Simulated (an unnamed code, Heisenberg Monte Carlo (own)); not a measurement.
# hypothetical LuCr2Sn2: the spin model worked by hand

Given the computed couplings of hypothetical LuCr2Sn2, work out by hand what they imply, and check the program's own numbers.

Calculated with the unnamed code; PBEsol; plane-wave spin-polarised DFT, collinear, default PAW files, exchange couplings from one run's states.

In doubt: couplings from runs with rigid moments are approximate, which bears on exchange couplings and what follows from them; warnings of the run leave room for a lower electronic state (unnamed code), so energies may not be the lowest and differences between runs may mislead.

**1. Set-up**

Symmetry: I4/mmm, No. 139, tetragonal system. The conventional cell has a = 4.201 Å, b = 4.201 Å, c = 11.708 Å, α = 90.00°, β = 90.00°, γ = 90.00°. Nearest to Lu lie 8 Sn at 3.28 Å and 8 Cr at 3.60 Å. Cr has 4 Sn at 2.61 Å and 4 Cr at 2.97 Å and 4 Lu at 3.60 Å nearest. Nearest to Sn lie 4 Cr at 2.61 Å and 1 Sn at 2.76 Å and 4 Lu at 3.28 Å. Relaxed from a cell built as: invented: LaFe2Ge2 (I4/mmm) with Cr for Fe, Sn for Ge, Lu for La. Farther neighbours are not listed.

**2. Given**

The input, input.yaml:

```yaml
crystal:
  lattice:
    - [-2.10036846, 2.10036846, 5.85421156]
    - [2.10036846, -2.10036846, 5.85421156]
    - [2.10036846, 2.10036846, -5.85421156]
  atoms:
    - { symbol: Lu, position: [0.0, 0.0, 0.0] }
    - { symbol: Cr, position: [0.75, 0.25, 0.5], spin: 2.8 }
    - { symbol: Cr, position: [0.25, 0.75, 0.5], spin: -2.8 }
    - { symbol: Sn, position: [0.61790476, 0.61790476, 0.0] }
    - { symbol: Sn, position: [0.38209524, 0.38209524, 0.0] }
magnetization:
  spin_polarized: true
kpoints:
  mp_grid: { grid: [12, 12, 12] }
  band_path:
    path:
      - [0.0, 0.0, 0.0]
      - [0.0, 0.0, 0.5]
      - [0.25, 0.25, 0.25]
      - [0.0, 0.5, 0.0]
      - [0.0, 0.0, 0.0]
      - [0.5, 0.5, -0.5]
      - [0.2821806016, 0.7178193984, -0.2821806016]
    npoints: 11
hamiltonian:
  xc: pbesol
scf:
  occupations: { method: fermi_dirac, width: 0.05 }
  lower_state_search: "off"
output:
  write_bands: true
  eigenstates:
    nscf_kmesh: { grid: [16, 16, 16] }
    top_band: c61
    exchange_couplings: { magnetic: [{ species: Cr }] }
checkpoint:
  read: ground.run
```

The run is started by

```console
dft run input.yaml --threads 2 --pin off --max-ram 5120MiB --backend cpu --events-out ev --progress --plain --runs-dir out
```

Numbers of over 12 decimals in the logs are rounded to 6 here.

Output:

```text
[...]
k-point 0 ↑: bands = [... 37 lower, 13.0860, 13.0860, 13.6891, 14.2856, 14.2856, 14.7554, 15.0594, 15.9315, ... 7 higher]
  k-point 1 ↑: bands = [... 37 lower, 12.9336, 13.0912, 13.5643, 14.0551, 14.4055, 14.8928, 15.0425, 15.7390, ... 7 higher]
  k-point 2 ↑: bands = [... 37 lower, 12.8389, 13.0273, 13.3560, 13.6828, 14.5938, 14.9103, 15.0338, 15.3465, ... 7 higher]
  k-point 162 ↓: bands = [... 37 lower, 12.7311, 13.0283, 13.2958, 14.5876, 14.5876, 14.8355, 15.3088, 15.9601, ... 7 higher]
[key lines of the parts left out:]
SCF converged after 2 iterations
Magnetization: -0.0000 μB (40.5000 up, 40.5000 down)
Free energy (F): -33209.064963 eV
Fermi energy:    13.799437 eV
```

Wall time 16 min (2 threads of Arm Neoverse V2, shared host); peak memory 2.5 GiB; 32 min of CPU time.

No rotation is typed; constrained moments failed or did not fit here, and the run fell back to rigid ones.

This run about the antiferromagnetic state, at rigid moments, gave the couplings below. The convention is E = −Σ J_ij e_i·e_j over ordered pairs of unit vectors, so every pair counts twice and J > 0 favours parallel moments. The Cr atoms that carry the moments see the same couplings, so one of them stands for all; s is +1 for neighbours whose moment is parallel in this state and −1 for opposed ones.

| distance (Å) | neighbours z | s | J (meV) |
| --- | --- | --- | --- |
| 2.97 | 4 | -1 | -29.7 |
| 4.20 | 4 | +1 | 7.76 |
| 5.85 | 2 | -1 | -0.986 |
| 5.94 | 4 | +1 | -0.911 |
| 6.56 | 8 | +1 | 2.01 |
| 6.64 | 8 | -1 | 0.695 |
| 7.21 | 4 | -1 | -2.35 |
| 7.21 | 4 | -1 | -3.79 |

Shells beyond 7.21 Å are left out: from this cut on the running sum stays, over the next shells, within 2.5 % of the sum out to 11.7 Å, so closeness to the program's value is partly built in; the exercise shows the formula.

**3. Mean-field temperature**

In mean field each spin sees h = 2 J₀ m along its own direction, with J₀ = Σ z s J (the 2 comes from counting each pair twice). For classical unit spins m = coth x − 1/x with x = h/k_BT, which is x/3 for small x, so order sets in at k_BT = 2 J₀/3.

| distance (Å) | z × s × J | term (meV) | running J₀ (meV) | 2 J₀/3k_B (K) |
| --- | --- | --- | --- | --- |
| 2.97 | 4 × (-1) × (-29.7) | 119 | 119 | 919 |
| 4.20 | 4 × (+1) × (7.76) | 31.0 | 150 | 1159 |
| 5.85 | 2 × (-1) × (-0.986) | 1.97 | 152 | 1175 |
| 5.94 | 4 × (+1) × (-0.911) | -3.64 | 148 | 1146 |
| 6.56 | 8 × (+1) × (2.01) | 16.1 | 164 | 1271 |
| 6.64 | 8 × (-1) × (0.695) | -5.56 | 159 | 1228 |
| 7.21 | 4 × (-1) × (-2.35) | 9.4 | 168 | 1300 |
| 7.21 | 4 × (-1) × (-3.79) | 15.2 | 183 | 1418 |

With k_B = 0.08617 meV/K: T = 2 × 183.2 / (3 × 0.08617) = 1418 K. The program, summing all shells, gives 1445 K.

**4. Energies of other orders**

The energy of a collinear order is −Σ z s J a spin, with the signs s of that order. Summed by program over every pair out to 11.7 Å, against the free energies of self-consistent runs at a smearing of 0.05 eV (meV a magnetic atom, above «antiferro +−»; q in fractions of the reciprocal vectors of the smallest cell):

| typed order | from the couplings | self-consistent | largest moment (μB) |
| --- | --- | --- | --- |
| antiferro q=(1/2,1/2,1/2) +−−+ | 90.8 | 110 | 2.74 |
| ferro ++ | 284 | 261 | 2.62 |

**5. Summary of results**

```
J₀ from the table                     : 183 meV
mean-field temperature by hand        : 1418 K
mean-field temperature of the program : 1445 K
```

The table gives J₀ = 183 meV and a mean-field temperature of 1418 K, 1.9 % from the program's value. Summed by distance, the neighbours at 2.97 Å support the order most, with 119 meV. The negative terms, 2 of 8, work against the order and lower J₀ by 9.20 meV together. The couplings miss the energies of the other orders by up to 17 %; leaving out the last 1 Å of pairs moves the sums by up to 5.01 meV. Fluctuations lower the estimate: 1047 K by Tyablikov, 1064 K by Monte Carlo (own code), smoothed heat-capacity peak and 1187 K by its susceptibility peak, against 1445 K in mean field.

Caveats: This exercise is set only for crystals whose listed pairs give the program's mean-field value within 4 %, so that agreement is no test of the method. Temperatures are for classical spins of fixed length. Couplings at rigid moments can miss size and sign. The program's own search for lower states was off in the run that this rests on. The compound is invented; its stability against other structures was not tested.

[Logs and program files are shortened in this print: banners, set-up blocks, solver, clock and traceback lines can be left out without a mark of their own.]

[Logs are printed without paths, hosts, clocks, repeated set-up lines and the standing remarks that a program may print on its own settings, such as how far it seeks lower states.]

[Hosts, paths, dates, database ids (printed as entryN), source tags and the programs' standing remarks are cut or masked in the printed files.]

[Where a cell is said to come from a database of computed structures, the database is the Materials Project.]
